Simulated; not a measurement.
# The complex Ca_Al-Bi_N in AlN (P6_3mc) at charge −1, part 2 of 2

Aim: the structure, spin and electronic states of Ca_Al-Bi_N in AlN (P6_3mc) with charge −1. The model is a cell of 72 host atoms with 1 Al and 1 N taken out and 1 Ca and 1 Bi put in.

Plane-wave PAW DFT, r2SCAN; relaxation and single points of a defect supercell at fixed charge in a uniform background.

So far: The starting structure; Geometry, r2SCAN.

**3. Single point**

Level of this step: plane-wave PAW DFT, r2SCAN; single point of a charged defect supercell on the structure relaxed with r2SCAN; PAW set soft_1.

Defect states can disperse in a cell of this size, so the energy is taken again at a 2×2×2 shifted mesh, on the relaxed structure. This run also reports how far each state near the gap is spread.

The sampling is now a 2×2×2 shifted mesh.

File qm1.point/input.yaml:

```yaml
crystal:
  checkpoint: "../qm1.relax.run"
  host: checkpoint
total_charge: -1
basis:
  ecutwfc: 500
  xc_grid: 2
hamiltonian:
  xc: r2scan
  pseudopotentials: { kind: paw, paw: { folder: soft_1 } }
kpoints:
  mp_grid: { grid: [2, 2, 2], shift: [0.5, 0.5, 0.5] }
scf:
  occupations: { method: fermi_dirac, width: 0.01 }
  max_iter: 60
output:
  forces: true
  eigenvalues: true
  charged_corrections:
    epsilon: [4.49, 4.49, 4.72]
    static_epsilon: [8.15, 8.15, 9.65]
    defect_position: [0.333333, 0.5, 0.47]
  eigenstates: { localisation: true }
  populations: true
  band_densities: [{ bands: [v1, v1] }, { bands: [c1, c1] }]
  write_density: true
  write_potential: true
  volumetric_format: npy
checkpoint:
  read: "../qm1.relax.run"
  write: "../qm1.point.run"
  compress: false
  write_wavefunctions: false
  write_every: 100000
```

On the command line:

```sh
dft run input.yaml --threads 4 --pin off --max-ram 7536MiB --backend cpu --events-out ev --progress --plain --runs-dir out
```

Numbers of over 12 decimals in the logs are rounded to 6 here.

The log of the run:

```text
[...]
crystal.checkpoint: the structure is that of <dir>, a `relax` run, at its step 11: its result, under r2scan at a charge of -1 e; 72 atoms read, 0 with a starting moment; crystal.structure_sha256 for this input is
[...]
Crystal: 72 atoms, lattice volume = 748.907 Å³
Basis set: ecut = 500 eV, 18913 PW (Γ), exchange–correlation on 144×144×150 points (8 copies of the dense FFT grid, shifted against one another)
Bands: 225, of which v1, the nominal top of the filled ones, is band 153 counted from 1 (152 counted from 0)
Symmetry: 1 space group operations
[...]
k-points: 4 of 8 (time reversal used)
[...]
SCF iter   6: F=-46711.324631 eV  HF=-46711.324631 eV  |F-HF|=1.48e-8  |Δ(HF+E_count)|=   5.47e-8  Δρ=3.42e-6  dr2=7.12e-8  dr2_τ=1.16e-8  ethr=3.27e-11  ⟨swp⟩=11.5  Hψ=6585  notcnv=0
SCF 1 converged in 6 iterations: F = -46711.324631 eV  dr2 = 7.12e-8
[...]
SCF converged after 6 iterations
Free energy (F): -46711.324631 eV
[...]
Internal energy: -46711.324631 eV  (E = F + TS)
E sigma→0 (E₀):  -46711.324631 eV
Fermi energy:    11.456848 eV
[...]
--- Forces (eV/Å), atoms counted from 1 ---
  atom   1  Al     0.02812678    -0.02291624    -0.02073444
  atom   2  Al    -0.00545811     0.04305741    -0.02444717
  [... 6 atoms left out ...]
  atom   9  Al     0.03143104    -0.02724441    -0.01386060
  atom  10  Al    -0.01866980     0.00619894    -0.02263476
  atom  11  Bi     0.02359061    -0.12530161     0.06945987
  [... 1 atom left out ...]
  atom  13  Al     0.03863780    -0.01147681    -0.01110552
  [... 20 atoms left out ...]
  atom  34  Ca    -0.04306031    -0.00233086    -0.04521265
  atom  35  N      0.07633657    -0.04868583     0.00449023
  [... 4 atoms left out ...]
  atom  40  N     -0.05244678     0.02001018     0.08894142
  [... 1 atom left out ...]
  atom  42  Al    -0.02388171     0.03916504    -0.01464840
  atom  43  N      0.07189935     0.07094718     0.01528736
  [... 29 atoms left out ...]
  max |Σ_I F_I| component: 1.19e-2 eV/Å
[...]
F Makov-Payne    = n/a  (the rows are of the electrons' constant alone; dft place-levels tells what screens the charge)
[...]
--- Band table (eV) ---
[...]
[... further k-points left out ...]
--- Löwdin populations: 72 sites ---
  site symbol       q [e]
     0     Al      1.8593
     1     Al      2.0910
  [... 6 atoms left out ...]
     8     Al      2.0116
     9     Al      2.0909
    10     Bi     15.5010
  [... 1 atom left out ...]
    12     Al      1.8984
  [... 20 atoms left out ...]
    33     Ca      8.1279
    34      N      6.2033
  [... 4 atoms left out ...]
    39      N      6.1566
  [... 1 atom left out ...]
    41     Al      1.8855
    42      N      6.2033
  [... 29 atoms left out ...]
  spilling = 0.009437 (of n_electrons = 306.000000)
--- Band densities, each state counted as filled ---
  window                                       electrons  max residual (eV)  cut levels
  bands: [v1, v1]                               2.000000             2.6e-9           0
  bands: [c1, c1]                               2.000000             8.2e-5           0
```

Run time: 85 s. Hardware: 4 threads of Arm Neoverse V1, shared host; peak memory 4.1 GiB; 5.4 min of CPU time.

Reading the cycles: dr2 is the Hartree energy of the density residual (eV), the measure of convergence; HF is the Harris–Foulkes estimate of the energy, which meets the free energy F at convergence.

Under r2SCAN at a 2×2×2 shifted mesh the largest force component on this structure is 0.13 eV/Å, so it isn't at rest in these settings.

States next to the filling edge at the first k-point, on the run's own zero (eigenstates.tsv). The participation number counts the atoms that a state is spread over, of 72; bands count from 0.

| spin | band | energy (eV) | occupation | participation | largest share on | share |
| --- | --- | --- | --- | --- | --- | --- |
| both | 147 | 7.449 | 2.00 | 9.4 | N40 | 0.28 |
| both | 148 | 7.741 | 2.00 | 8.0 | N35 | 0.26 |
| both | 149 | 8.056 | 2.00 | 7.0 | N43 | 0.29 |
| both | 150 | 9.211 | 2.00 | 7.4 | Bi11 | 0.31 |
| both | 151 | 9.426 | 2.00 | 6.4 | Bi11 | 0.34 |
| both | 152 | 9.772 | 2.00 | 5.7 | Bi11 | 0.37 |
| both | 153 | 13.115 | 0.00 | 32.5 | Al10 | 0.07 |
| both | 154 | 13.218 | 0.00 | 34.0 | Ca34 | 0.12 |
| both | 155 | 13.330 | 0.00 | 48.1 | Al29 | 0.05 |
| both | 156 | 13.472 | 0.00 | 43.1 | Ca34 | 0.07 |
| both | 157 | 13.519 | 0.00 | 57.8 | Ca34 | 0.05 |

Under r2SCAN at the first k-point of a 2×2×2 shifted mesh, the highest filled state is spread over 6 of 72 atoms, and the lowest empty one, 3.34 eV above it, is spread over 32 of 72 atoms.

Valence electrons by atom (Löwdin), nearest atoms first, with the excess over far atoms of the same element, which can also hold differences between inequivalent host sites (the log counts sites from 0):

| atom | distance from the centre (Å) | electrons | excess |
| --- | --- | --- | --- |
| Bi11 | 0.59 | 15.501 | - |
| Ca34 | 2.04 | 8.128 | - |
| Al2 | 2.59 | 2.091 | 0.225 |
| Al10 | 2.60 | 2.091 | 0.225 |
| N35 | 2.73 | 6.203 | 0.122 |
| N43 | 2.73 | 6.203 | 0.122 |
| Al13 | 2.93 | 1.898 | 0.032 |
| Al9 | 2.96 | 2.012 | 0.145 |

Smooth density of the highest filled band in the ab plane at fractional z = 0.470, through the centre, with atoms of Al and N and Bi within 0.45 Å of it.

Ten steps, logarithmic in the rise over the least value, from '0' (0.00 Å⁻³) to '9' (0.19 Å⁻³), each cell a mean:
```
00011100000000012332222000
00000111000000135543000000
00001221000000146652000000
00002331000012245430000000
00002321000135752100001000
00001332000146763000012100
00012320011025543000011000
00011101234322332000000000
00001333467753132000000000
11024544689875232100000000
31367754689984243111012102
33688745689963453232134335
35788676789744764553356466
36888565787536756653456574
46888535665246546533343542
46888655542133134322212211
46787643320110122100001101
25665421100000000000001111
22332100000000000000001244
31011122100001111000001576
31011332000011221000012576
11001210000001120000246433
00001320000001210001356400
00012210000011100112344200
```
Columns run along a (9.3 Å), rows up along b (9.3 Å). Atoms in or near the plane, at fractional coordinates: Al at (0.10, 0.20), N at (0.22, 0.10), Al at (0.10, 0.57), Bi at (0.28, 0.47), Al at (0.11, 0.89), N at (0.22, 0.78), Al at (0.44, 0.22), N at (0.55, 0.11), N at (0.58, 0.43), Al at (0.44, 0.89), N at (0.58, 0.82), Al at (0.78, 0.22), N at (0.90, 0.12), Al at (0.79, 0.54) and more.

Smooth density of the lowest empty band in the ab plane at fractional z = 0.470, through the centre, with atoms of Al and N and Bi within 0.45 Å of it.

Ten steps, logarithmic in the rise over the least value, from '0' (0.000 Å⁻³) to '9' (0.061 Å⁻³), each cell a mean:
```
76413211123210000000114788
65311211123200111100025776
42002331122101232211134434
32113652122112343222334665
34426973122212343233457996
66538973122101222233358974
77537751011000122221257646
88624420010001232101344478
87522200000012321112335788
76311110000112332222236788
42111111001112222111124555
32111111111100122211113565
42110011100000243210247986
21000011000001343101358875
00000010000002442001245542
00001110000002321111112100
01112100011112211122233210
22111110012111111223344311
42112221122100122222333234
41113553232101344222332576
34425874233223565223226896
67638973123334553122148974
87537851123333331110257557
87525521122221100000233578
```
Columns run along a (9.3 Å), rows up along b (9.3 Å). Atoms in or near the plane, at fractional coordinates: Al at (0.10, 0.20), N at (0.22, 0.10), Al at (0.10, 0.57), Bi at (0.28, 0.47), Al at (0.11, 0.89), N at (0.22, 0.78), Al at (0.44, 0.22), N at (0.55, 0.11), N at (0.58, 0.43), Al at (0.44, 0.89), N at (0.58, 0.82), Al at (0.78, 0.22), N at (0.90, 0.12), Al at (0.79, 0.54) and more.

Electrostatic potential energy in the ab plane at fractional z = 0.470, through the centre, with atoms of Al and N and Bi within 0.45 Å of it. With pseudopotentials it is smooth inside the atoms' cores, unlike the true potential.

Values in eV, 13 rows by 16 columns, each cell a mean:
```
  6  -1  -3   0  10  10   1  -1  -3   7  11   3   1   1  -2   9
 -3   6   1  -1   3   2   1   7  -2  -5  -1  -3   6  -1   2   6
 -2  -2  -5 -27 -14   1  -3   1  -4 -16   2   0   0 -10 -28  -5
  8   8  -3 -10   7  10  10  12   8   5   6   8   8 -12 -10   8
  7  -1  -3   3  10  10  10   9   1  -6   2   7   2  -3   1   9
 -2   0  -3   0 -10 -17  -2   5  -1   1   6  -1   5   2   0   7
 -1  -2   1 -20 -32 -30  -2   9   8  -2  -1  -3   2  -4 -16  -9
 10  10   0 -26 -27  -8  10  12  -3 -18   3   5   5 -10 -23   2
 12  10   3  -1   5  11   9   3  -1   6  12  10   4  -1   4  11
  8  -1  -4   2  10   7  -1   4  -3   8  10   0   2  -2   3  11
 -2   0  -3  -1   0   0   0   1  -3  -6   1  -3   3  -3  -9  -5
  0  -1  -5 -29 -12   5   2   2 -24 -23   4   1   3  -9 -28  -4
  9   8  -2  -7   8  11  10   5  -5   6  11  10   6  -3   0   8
```
Columns run along a (9.3 Å; values clipped at the 3rd and 97th percentile), rows up along b (9.3 Å). Atoms in or near the plane, at fractional coordinates: Al at (0.10, 0.20), N at (0.22, 0.10), Al at (0.10, 0.57), Bi at (0.28, 0.47), Al at (0.11, 0.89), N at (0.22, 0.78), Al at (0.44, 0.22), N at (0.55, 0.11), N at (0.58, 0.43), Al at (0.44, 0.89), N at (0.58, 0.82), Al at (0.78, 0.22), N at (0.90, 0.12), Al at (0.79, 0.54) and more.

From the caveats of place-levels on the r2SCAN run of this state at a 2×2×2 shifted mesh, each cut to its opening words:

- charge −1: it parts from the run at its places by a charge that spreads by about 1.8 Å along one vector (1.4 Å or more is wide), by its potential at epsilon [4.49, 4.49, [...]
- charge −1: the far atoms show a dipole or second moment of the defect's charge, for which the correction takes or leaves out 0.153 eV: further moments aren't read, and [...]

**4. What came out**

| Quantity | Value |
| --- | --- |
| charge | −1 |
| total moment | none, the run has no spin polarisation |
| energy gained in the first finished relaxation of this state as set up | 25.95 eV, from the randomly displaced start |
| largest displacement from the ideal sites | 1.11 Å |
| atoms nearest to the centre | Bi 0.59, Ca 2.04, Al 2.59, Al 2.60, N 2.73, N 2.73 Å |
| highest filled state at the first k-point | spread over 6 of 72 atoms |
| lowest empty state at the first k-point | 3.34 eV above it, spread over 32 of 72 atoms |

In words: At charge −1 the cell relaxes by 25.95 eV from its start (a figure that depends in part on that start) in its first finished relaxation; after the last one (r2SCAN) atoms stand up to 1.11 Å from the ideal sites; at the first k-point the highest filled state is spread over 6 of 72 atoms and the lowest empty one lies 3.34 eV above it. place-levels (r2SCAN) holds charge −1 at 0 μB, and puts (0/−1) at 2.76 eV and (−1/−2) at 5.18 eV above the valence top, with a gap of 4.88 eV. The energy fell by 25.951 eV from the randomly displaced start; against the sites as typed, Ca34 ends farthest off, by 1.11 Å, once the mean shift is taken out. Against a neutral run at the same places, place-levels reads the difference in charge as wide (1.77 Å where it is widest against the cell, wide from 1.40 Å); the carrier so read can be that of either run. What this leaves open: r2SCAN makes the gap too small and tends to spread out bound carriers; spin–orbit coupling, which can matter with heavy atoms, is left out; force components of up to 0.13 eV/Å remain in a run at the final settings.

[Logs are printed without paths, hosts, clocks, repeated set-up lines and the standing remarks that a program may print on its own settings, such as how far it seeks lower states.]

[Hosts, paths, dates, database ids (printed as entryN), source tags and the programs' standing remarks are cut or masked in the printed files.]

[A defect's name tells the site on which it was built; relaxed atoms can leave that site.]

[For some hosts the program warned that the k-mesh of the response run may be too coarse for force constants and the static dielectric constant; such warnings are not shown here.]
